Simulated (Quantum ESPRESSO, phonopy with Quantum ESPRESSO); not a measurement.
# ZrO2 (Fm-3m): a volume series of phonon spectra, part 6 of 8

Wanted: mode Grüneisen parameters of ZrO2 and a free-energy fit over volumes.

Quantum ESPRESSO 7.5; DFT LDA, scalar-relativistic, plane waves, GBRV ultrasoft pseudopotentials.

So far. Step 5 (Zone-centre response): The Born charges sum to zero within 0.0038 e; the rest is removed before use. Acoustic frequencies in this log differ from zero by the error of the sum rule, which ph.x does not impose. Step 6 (A displaced supercell): At this level the gap is 3.35 eV on the k-mesh of the self-consistent run, which can miss the band edges.

The database entry behind the starting cell differs from later determinations by our own check (about 0.5 % short), so it need not match the best structure at ambient conditions.

**8. Lattice dynamics at this volume, V/V0 1**

This step: DFT LDA, scalar-relativistic, plane waves, GBRV ultrasoft pseudopotentials (phonopy with Quantum ESPRESSO 4.10.0 / 7.5).

The job ended after 2.2 min (8 threads of Arm Neoverse V2, shared host; 15 min of CPU time).

This step gave:

- point group: m-3m
- highest frequency: 693 cm⁻¹
- lowest frequency on the path: -190.7 cm⁻¹

Phonopy, LO-TO term from ph.x's tensors. Phonon branches along the path, in cm⁻¹:

| point | branch 1 | branch 2 | branch 3 | branch 4 | branch 5 | branch 6 | branch 7 | branch 8 | branch 9 |
| --- | --- | --- | --- | --- | --- | --- | --- | --- | --- |
| Γ | 0 | 0 | 0 | 265 | 265 | 582 | 582 | 582 | 665 |
| halfway | 105 | 105 | 261 | 298 | 298 | 400 | 579 | 579 | 680 |
| X | -191 | 139 | 139 | 320 | 320 | 360 | 564 | 564 | 693 |
| halfway | -155 | 140 | 162 | 326 | 328 | 351 | 560 | 568 | 684 |
| U | 87 | 142 | 206 | 304 | 352 | 365 | 547 | 578 | 662 |
| jump to K | 88 | 142 | 206 | 303 | 352 | 365 | 547 | 578 | 662 |
| halfway | 133 | 134 | 223 | 287 | 414 | 493 | 500 | 593 | 631 |
| Γ | 0 | 0 | 0 | 265 | 265 | 582 | 582 | 582 | 665 |
| halfway | 112 | 112 | 190 | 347 | 347 | 545 | 545 | 549 | 631 |
| L | 127 | 127 | 268 | 410 | 410 | 516 | 517 | 517 | 594 |
| halfway | 137 | 206 | 261 | 312 | 323 | 456 | 503 | 609 | 616 |
| W | 144 | 196 | 206 | 262 | 262 | 474 | 474 | 631 | 634 |
| halfway | -111 | 142 | 181 | 293 | 329 | 379 | 542 | 585 | 676 |
| X | -191 | 139 | 139 | 320 | 320 | 360 | 564 | 564 | 693 |

The phonon branches as a text plot (rows in cm⁻¹):

```
    675 |******************          ****                   *****
    638 |                  ***  *****    ****          *****
    601 |                  **********        ***********    **
    564 |******************        **********     ***         ***
    527 |  **              *     **         **********      **
    490 |    *              **  *                 **  ******
    454 |                     **                    *****  *
    417 |     **            **  *               ****        *
    380 |                 **                 ***    **       *
    343 |         *********      **         *        *       ****
    306 |     *********  **        **    ***          *     *****
    270 |*******           *  ***********       *************
    233 |                  ******            ***       *** **
    196 |    *           ***     **         *        **  **  *
    159 |  **     *   **********           *        *   *********
    122 |     ***********     *******       ************    * ***
     85 | *  *            *      *****   ***
     49 | ***                        *  *
     12 |*                            **
    -25 |                *
    -62 |
    -99 |                                                    *
   -135 |          **   *                                     *
   -172 |            ***                                       **
         Γ           X  U|K            Γ         L        W     X
```

The modes has structure finer than the step of the table below, so its rows give means over 25 cm⁻¹, whole bins alone (the curve runs from -195 to 724 cm⁻¹). Peaks (cm⁻¹: height): O 313.6: 0.0159, 579.2: 0.0292; Zr 134.6: 0.0424, 261.6: 0.0147.

Phonopy on the run's constants, 19x19x19 mesh, Gaussian sigma 6.6 cm⁻¹. The modes by wavenumber; means over each step; values in 1/cm⁻¹/cell:

| wavenumber (cm⁻¹) | O | Zr |
| --- | --- | --- |
| -175 | 2.8e-4 | 0 |
| -150 | 3.7e-4 | 0 |
| -125 | 5.5e-4 | 0 |
| -100 | 4.3e-4 | 0 |
| -75 | 2.5e-4 | 0 |
| -50 | 2.4e-4 | 0 |
| -25 | 1.5e-4 | 6.2e-7 |
| 0 | 5.1e-6 | 1.4e-5 |
| 25 | 1.8e-4 | 1.2e-4 |
| 50 | 4.3e-4 | 5.3e-4 |
| 75 | 8.6e-4 | 0.00175 |
| 100 | 0.00122 | 0.00620 |
| 125 | 0.00141 | 0.0273 |
| 150 | 0.00165 | 0.0222 |
| 175 | 0.00210 | 0.00858 |
| 200 | 0.00249 | 0.00815 |
| 225 | 0.00374 | 0.00738 |
| 250 | 0.00546 | 0.0109 |
| 275 | 0.00898 | 0.0109 |
| 300 | 0.0149 | 0.00640 |
| 325 | 0.0142 | 0.00357 |
| 350 | 0.0114 | 0.00192 |
| 375 | 0.0111 | 5.8e-4 |
| 400 | 0.0115 | 2.8e-4 |
| 425 | 0.00925 | 1.9e-4 |
| 450 | 0.00952 | 2.1e-4 |
| 475 | 0.00675 | 1.0e-4 |
| 500 | 0.0109 | 5.1e-5 |
| 525 | 0.0139 | 3.6e-5 |
| 550 | 0.0148 | 5.8e-5 |
| 575 | 0.0249 | 9.8e-5 |
| 600 | 0.0198 | 2.7e-4 |
| 625 | 0.0153 | 7.0e-4 |
| 650 | 0.0122 | 1.0e-3 |
| 675 | 0.00766 | 4.9e-4 |
| 700 | 0.00114 | 2.8e-5 |

No LO-TO term. Modes at Γ, with each element's share of the kinetic energy:

| mode | frequency (cm⁻¹) | symmetry | Zr % | O % |
| --- | --- | --- | --- | --- |
| 1 | 0.0 | T1u | 74 | 26 |
| 2 | 0.0 | T1u | 74 | 26 |
| 3 | 0.0 | T1u | 74 | 26 |
| 4 | 265.4 | T1u | 26 | 74 |
| 5 | 265.4 | T1u | 26 | 74 |
| 6 | 265.4 | T1u | 26 | 74 |
| 7 | 582.0 | T2g | 0 | 100 |
| 8 | 582.0 | T2g | 0 | 100 |
| 9 | 582.0 | T2g | 0 | 100 |

Displacements in mode 6 (265.4 cm⁻¹), the largest set to 1:
```
Zr1 -0.35  0.00 -0.03
O2   1.00  0.01  0.09
O3   1.00  0.01  0.09
```

Displacements in mode 9 (582.0 cm⁻¹), the largest set to 1:
```
Zr1  0.00  0.00  0.00
O2   0.84 -0.04 -1.00
O3  -0.84  0.04  1.00
```

The lowest frequency on the path is -191 cm⁻¹, so the cell is unstable here and gives no valid free energy.

The time given is that of the 2 pw.x runs on displaced cells behind this step.

**9. Self-consistent run, V/V0 1.015**

A tight ground state at this cell gives the energy of this member; its pressure is the stress at this cutoff, which can carry an offset from the finite basis.

This step: DFT LDA, scalar-relativistic, plane waves, GBRV ultrasoft pseudopotentials (Quantum ESPRESSO 7.5).

System of this step: ZrO2. The structure is cubic, space group Fm-3m (No. 225). Conventional cell: a = 5.053 Å, b = 5.053 Å, c = 5.053 Å, α = 90.00°, β = 90.00°, γ = 90.00°. Nearest to Zr lie 8 O at 2.19 Å. Nearest to O lie 4 Zr at 2.19 Å. Farther neighbours and most contacts between anions are not listed.

scf.in reads:

```
&CONTROL
  calculation = 'scf'
  prefix      = 'x'
  outdir      = './tmp'
  pseudo_dir  = './pseudo'
  tprnfor     = .true.
  tstress     = .true.
/
&SYSTEM
  ibrav       = 0
  nat         = 3
  ntyp        = 2
  ecutwfc     = 45.0
  ecutrho     = 270.0
  occupations = 'fixed'
  nbnd        = 14
/
&ELECTRONS
  conv_thr         = 1.0d-12
  mixing_beta      = 0.7
  electron_maxstep = 100
/
ATOMIC_SPECIES
 Zr     91.2240  Zr.upf
 O      15.9990  O.upf
CELL_PARAMETERS angstrom
     0.000000000    2.526625323    2.526625323
     2.526625323    0.000000000    2.526625323
     2.526625323    2.526625323    0.000000000
ATOMIC_POSITIONS crystal
 Zr     0.000000000   0.000000000   0.000000000
 O      0.250000000   0.250000000   0.250000000
 O      0.750000000   0.750000000   0.750000000
K_POINTS automatic
 6 6 6 0 0 0
```

Run with:

```console
$ OMP_NUM_THREADS=1 mpirun -n 8 pw.x -nk 8 -in scf.in > scf.out
```

What it wrote:

```text
[banner, memory and clock lines left out]
Program PWSCF v.7.5

     Message from routine setup:
     using ibrav=0 with symmetry is DISCOURAGED, use correct ibrav instead

     G-vector sticks info

     bravais-lattice index     =            0
     lattice parameter (alat)  =       6.7523  a.u.
     unit-cell volume          =     217.6953 (a.u.)^3
     number of atoms/cell      =            3
     number of atomic types    =            2
     number of electrons       =        24.00
[...]
atom    3 type  2   force =     0.00000000    0.00000000   -0.00000000

     Total force =     0.000000     Total SCF correction =     0.000000

     Computing stress (Cartesian axis) and pressure

     negative rho (up, down):  6.467E-02 0.000E+00
          total   stress  (Ry/bohr**3)                   (kbar)     P=      -38.75
[...]
0.00000000  -0.00026343   0.00000000            0.00      -38.75        0.00
   0.00000000   0.00000000  -0.00026343            0.00        0.00      -38.75

     XML data file, charge density, pseudopotentials, collected wavefunctions
[key lines of the parts left out:]
!    total energy              =    -164.35882816 Ry
convergence has been achieved in  13 iterations
```

Wall time 1.9 s (8 MPI ranks).

At this level the gap is 3.31 eV on the k-mesh of the self-consistent run, which can miss the band edges.

**10. Born charges and dielectric tensor**

In a polar crystal the Born charges and ε∞ give the long-range dipole term that a finite supercell misses. They are those of this k-mesh and were not tested on a denser one; where the gap is small they converge slowly, and the LO modes with them.

ph.in reads:

```
phonons
&INPUTPH
  prefix = 'x'
  outdir = './tmp'
  fildyn = 'x.dyn'
  tr2_ph = 1.0d-18
  epsil  = .true.
/
0.000000000 0.000000000 0.000000000
```

scf.in is that of step 9.

Run with:

```console
$ OMP_NUM_THREADS=1 mpirun -n 8 ph.x -nk 8 -in ph.in > ph.out
```

What it wrote:

```text
[banner, memory and clock lines left out]
Program PHONON v.7.5

     ./tmp/x.save/

     IMPORTANT: XC functional enforced from input :
     Exchange-correlation= PZ
                           (   1   1   0   0   0   0   0)
     Any further DFT definition will be discarded
     Please, verify this is what you really want

     G-vector sticks info

     Check: negative core charge=   -0.000003

     negative rho (up, down):  6.467E-02 0.000E+00
     Reading collected, re-writing distributed wavefunctions in ./tmp/

     Number and degeneracy of irreps per q-point
[...]
freq (    1) =      -0.232400 [THz] =      -7.752022 [cm-1]
     freq (    2) =      -0.232400 [THz] =      -7.752022 [cm-1]
     freq (    3) =      -0.232400 [THz] =      -7.752022 [cm-1]
[...]
freq (    8) =      17.045206 [THz] =     568.566876 [cm-1]
     freq (    9) =      17.045206 [THz] =     568.566876 [cm-1]
 **************************************************************************

     Mode symmetry, O_h (m-3m)  point group:

     freq (   1-   3) =         -7.8  [cm-1]   --> T_1u G_15  G_4- I
     freq (   4-   6) =        247.9  [cm-1]   --> T_1u G_15  G_4- I
     freq (   7-   9) =        568.6  [cm-1]   --> T_2g G_25' G_5+ R
```

Run time: 28 s. Hardware: 8 MPI ranks; 3.7 min of CPU time.

ε∞:

```
5.82 0.00 0.00
0.00 5.82 0.00
0.00 0.00 5.82
```

The Born charges sum to zero within 0.0038 e; the rest is removed before use. Acoustic frequencies in this log differ from zero by the error of the sum rule, which ph.x does not impose.

**11. A displaced supercell**

One atom (for the harmonic constants) or a pair of atoms (for the cubic ones) is moved by a few hundredths of an ångström; the forces on all atoms give a column of force constants. The threshold is tight because the forces are small.

System of this step: ZrO2. It takes space group Imm2 (No. 44, orthorhombic). Conventional cell: a = 7.146 Å, b = 10.107 Å, c = 7.146 Å, α = 90.00°, β = 90.00°, γ = 90.00°. Zr has 8 O at 2.17 to 2.20 Å nearest. Zr has 8 O at 2.19 Å nearest. Nearest to Zr lie 8 O at 2.19 Å. Nearest to O lie 4 Zr at 2.17 to 2.19 Å. Farther neighbours and most contacts between anions are not listed.

disp-00001.in reads:

```
&CONTROL
  calculation = 'scf'
  prefix      = 'x'
  outdir      = './tmp'
  pseudo_dir  = './pseudo'
  tprnfor     = .true.
  disk_io     = 'none'
/
&SYSTEM
  ibrav       = 0
  nat         = 24
  ntyp        = 2
  ecutwfc     = 45.0
  ecutrho     = 270.0
  occupations = 'fixed'
  nbnd        = 98
/
&ELECTRONS
  conv_thr         = 1.0d-11
  mixing_beta      = 0.7
  electron_maxstep = 100
/
ATOMIC_SPECIES
 Zr     91.2240  Zr.upf
 O      15.9990  O.upf
CELL_PARAMETERS angstrom
     0.000000000    5.053250646    5.053250646
     5.053250646    0.000000000    5.053250646
     5.053250646    5.053250646    0.000000000
ATOMIC_POSITIONS crystal
 Zr     0.002798621   0.000000000   0.000000000
 Zr     0.500000000   0.000000000   0.000000000
 Zr     0.000000000   0.500000000   0.000000000
 Zr     0.500000000   0.500000000   0.000000000
 Zr     0.000000000   0.000000000   0.500000000
 Zr     0.500000000   0.000000000   0.500000000
 Zr     0.000000000   0.500000000   0.500000000
 Zr     0.500000000   0.500000000   0.500000000
 O      0.125000000   0.125000000   0.125000000
 O      0.625000000   0.125000000   0.125000000
 O      0.125000000   0.625000000   0.125000000
 O      0.625000000   0.625000000   0.125000000
 O      0.125000000   0.125000000   0.625000000
 O      0.625000000   0.125000000   0.625000000
 O      0.125000000   0.625000000   0.625000000
 O      0.625000000   0.625000000   0.625000000
 O      0.375000000   0.375000000   0.375000000
 O      0.875000000   0.375000000   0.375000000
 O      0.375000000   0.875000000   0.375000000
 O      0.875000000   0.875000000   0.375000000
 O      0.375000000   0.375000000   0.875000000
 O      0.875000000   0.375000000   0.875000000
 O      0.375000000   0.875000000   0.875000000
 O      0.875000000   0.875000000   0.875000000
K_POINTS automatic
 3 3 3 0 0 0
```

Run with:

```console
$ OMP_NUM_THREADS=1 mpirun -n 4 pw.x -nk 4 -in disp-00001.in > disp-00001.out
```

What it wrote:

```text
[banner, memory and clock lines left out]
Program PWSCF v.7.5

     Message from routine setup:
     using ibrav=0 with symmetry is DISCOURAGED, use correct ibrav instead

     G-vector sticks info

     bravais-lattice index     =            0
     lattice parameter (alat)  =      13.5047  a.u.
     unit-cell volume          =    1741.5627 (a.u.)^3
     number of atoms/cell      =           24
     number of atomic types    =            2
     number of electrons       =       192.00
[...]
atom    1 type  1   force =     0.00000000   -0.00790572   -0.00790572
     atom    2 type  1   force =    -0.00000000    0.00492683    0.00492683
     atom    3 type  1   force =     0.00241375   -0.00246154    0.00251237
[...]
atom   23 type  2   force =     0.00037871    0.00047014    0.00047014
     atom   24 type  2   force =    -0.00053784    0.00028529    0.00028529

     Total force =     0.016049     Total SCF correction =     0.000001
     Message from routine punch:
     Nothing written, as per user request (disk_io='none')
[key lines of the parts left out:]
!    total energy              =   -1314.87041396 Ry
convergence has been achieved in  18 iterations
```

Elapsed: 1.7 min, on 4 MPI ranks.

**12. Phonons, V/V0 1.015**

This step: DFT LDA, scalar-relativistic, plane waves, GBRV ultrasoft pseudopotentials (phonopy with Quantum ESPRESSO 4.10.0 / 7.5).

The job ended after 2.4 min (8 threads; 16 min of CPU time).

Phonopy, LO-TO term from ph.x's tensors. Phonon branches along the path, in cm⁻¹:

| point | branch 1 | branch 2 | branch 3 | branch 4 | branch 5 | branch 6 | branch 7 | branch 8 | branch 9 |
| --- | --- | --- | --- | --- | --- | --- | --- | --- | --- |
| Γ | 0 | 0 | 0 | 249 | 249 | 569 | 569 | 569 | 653 |
| halfway | 98 | 98 | 257 | 284 | 284 | 387 | 566 | 566 | 668 |
| X | -202 | 131 | 131 | 306 | 306 | 354 | 552 | 552 | 680 |
| halfway | -170 | 132 | 153 | 312 | 315 | 345 | 548 | 556 | 672 |
| U | 43 | 134 | 197 | 294 | 339 | 355 | 534 | 566 | 650 |
| jump to K | 44 | 134 | 197 | 294 | 339 | 355 | 534 | 566 | 650 |
| halfway | 128 | 129 | 216 | 272 | 401 | 480 | 487 | 581 | 620 |
| Γ | 0 | 0 | 0 | 249 | 249 | 569 | 569 | 569 | 653 |
| halfway | 108 | 108 | 183 | 333 | 333 | 532 | 532 | 537 | 620 |
| L | 121 | 121 | 256 | 397 | 397 | 504 | 504 | 508 | 582 |
| halfway | 130 | 200 | 250 | 299 | 311 | 444 | 491 | 597 | 603 |
| W | 134 | 178 | 190 | 255 | 255 | 462 | 462 | 619 | 622 |
| halfway | -133 | 132 | 174 | 279 | 321 | 368 | 529 | 573 | 664 |
| X | -202 | 131 | 131 | 306 | 306 | 354 | 552 | 552 | 680 |

The phonon branches as a text plot (rows in cm⁻¹):

```
    662 |******************        ********                 *****
    625 |                  ***  ***        **          *****
    588 |                  **********        **********     **
    552 |******************        **********     ***         ***
    515 |  **              *     **         **********      **
    478 |    *              **  *                 **  ******
    441 |                     **                    *****  *
    405 |     **            **  *               ****        *
    368 |            **   **                 ***    **       ** *
    331 |         ***  ****      **         *        *       ***
    294 |     ********** **        **      *          *     *****
    257 |*******           ****************     *************
    221 |    *             ******            ***       **  **
    184 |                ***  ** **         *        **  **  *
    147 |  **     *  ************          *      *** ***********
    110 |     *******           *****    *************
     73 | ****                     ***   **                 *
     37 | *               *          *  *
      0 |*                            **
    -37 |
    -74 |                *
   -110 |
   -147 |          **   *                                    **
   -184 |            ***                                       **
         Γ           X  U|K            Γ         L        W     X
```

The lowest frequency on the path is -202 cm⁻¹, so the cell is unstable here and gives no valid free energy. The highest zone-centre mode (no LO–TO term) moved by -2.3 % for a volume change of +1.5 %.

The time given is that of the 2 pw.x runs on displaced cells behind this step.

**13. Ground state at this cell, V/V0 0.985**

A tight ground state at this cell gives the energy of this member; its pressure is the stress at this cutoff, which can carry an offset from the finite basis.

This step: DFT LDA, scalar-relativistic, plane waves, GBRV ultrasoft pseudopotentials (Quantum ESPRESSO 7.5).

System of this step: ZrO2. The structure is cubic, space group Fm-3m (No. 225). The conventional cell has a = 5.003 Å, b = 5.003 Å, c = 5.003 Å, α = 90.00°, β = 90.00°, γ = 90.00°. Zr has 8 O at 2.17 Å nearest. Nearest to O lie 4 Zr at 2.17 Å. Farther neighbours and most contacts between anions are not listed.

Changes to scf.in since step 10:

```diff
@@ -26,5 +26,5 @@
 CELL_PARAMETERS angstrom
-     0.000000000    2.526625323    2.526625323
-     2.526625323    0.000000000    2.526625323
-     2.526625323    2.526625323    0.000000000
+     0.000000000    2.501483105    2.501483105
+     2.501483105    0.000000000    2.501483105
+     2.501483105    2.501483105    0.000000000
 ATOMIC_POSITIONS crystal
```

Run with:

```console
$ OMP_NUM_THREADS=1 mpirun -n 8 pw.x -nk 8 -in scf.in > scf.out
```

What it wrote:

```text
[banner, memory and clock lines left out]
Program PWSCF v.7.5

     Message from routine setup:
     using ibrav=0 with symmetry is DISCOURAGED, use correct ibrav instead

     G-vector sticks info

     bravais-lattice index     =            0
     lattice parameter (alat)  =       6.6852  a.u.
     unit-cell volume          =     211.2610 (a.u.)^3
     number of atoms/cell      =            3
     number of atomic types    =            2
     number of electrons       =        24.00
[...]
atom    3 type  2   force =     0.00000000   -0.00000000   -0.00000000

     Total force =     0.000000     Total SCF correction =     0.000000

     Computing stress (Cartesian axis) and pressure

     negative rho (up, down):  6.439E-02 0.000E+00
          total   stress  (Ry/bohr**3)                   (kbar)     P=       42.58
[...]
0.00000000   0.00028947  -0.00000000            0.00       42.58       -0.00
   0.00000000  -0.00000000   0.00028947            0.00       -0.00       42.58

     XML data file, charge density, pseudopotentials, collected wavefunctions
[key lines of the parts left out:]
!    total energy              =    -164.35871604 Ry
convergence has been achieved in  13 iterations
```

The job ended after 1.9 s (8 MPI ranks).

The run ends at a pressure of 4.26 GPa.

**14. Zone-centre response**

In a polar crystal the Born charges and ε∞ give the long-range dipole term that a finite supercell misses. They are those of this k-mesh and were not tested on a denser one; where the gap is small they converge slowly, and the LO modes with them.

ph.in is that of step 10.

scf.in is that of step 13.

Run with:

```console
$ OMP_NUM_THREADS=1 mpirun -n 8 ph.x -nk 8 -in ph.in > ph.out
```

What it wrote:

```text
[banner, memory and clock lines left out]
Program PHONON v.7.5

     ./tmp/x.save/

     IMPORTANT: XC functional enforced from input :
     Exchange-correlation= PZ
                           (   1   1   0   0   0   0   0)
     Any further DFT definition will be discarded
     Please, verify this is what you really want

     G-vector sticks info

     Check: negative core charge=   -0.000003

     negative rho (up, down):  6.439E-02 0.000E+00
     Reading collected, re-writing distributed wavefunctions in ./tmp/

     Number and degeneracy of irreps per q-point
[...]
freq (    1) =      -0.208046 [THz] =      -6.939667 [cm-1]
     freq (    2) =      -0.208046 [THz] =      -6.939667 [cm-1]
     freq (    3) =      -0.208046 [THz] =      -6.939667 [cm-1]
[...]
freq (    8) =      17.846046 [THz] =     595.280023 [cm-1]
     freq (    9) =      17.846046 [THz] =     595.280023 [cm-1]
 **************************************************************************

     Mode symmetry, O_h (m-3m)  point group:

     freq (   1-   3) =         -6.9  [cm-1]   --> T_1u G_15  G_4- I
     freq (   4-   6) =        281.7  [cm-1]   --> T_1u G_15  G_4- I
     freq (   7-   9) =        595.3  [cm-1]   --> T_2g G_25' G_5+ R
```

The job ended after 27 s (8 MPI ranks).

The Born charges sum to zero within 0.0039 e; the rest is removed before use. Acoustic frequencies in this log differ from zero by the error of the sum rule, which ph.x does not impose.

(Part 6 of 8 ends here.)

[Logs are printed without paths, hosts, clocks, repeated set-up lines and the standing remarks that a program may print on its own settings, such as how far it seeks lower states.]

[Hosts, paths, dates, database ids (printed as entryN), source tags and the programs' standing remarks are cut or masked in the printed files.]

[A step with changed settings may run another functional than the one named; its input shows which.]

[Of the runs on displaced cells, only some may be shown.]
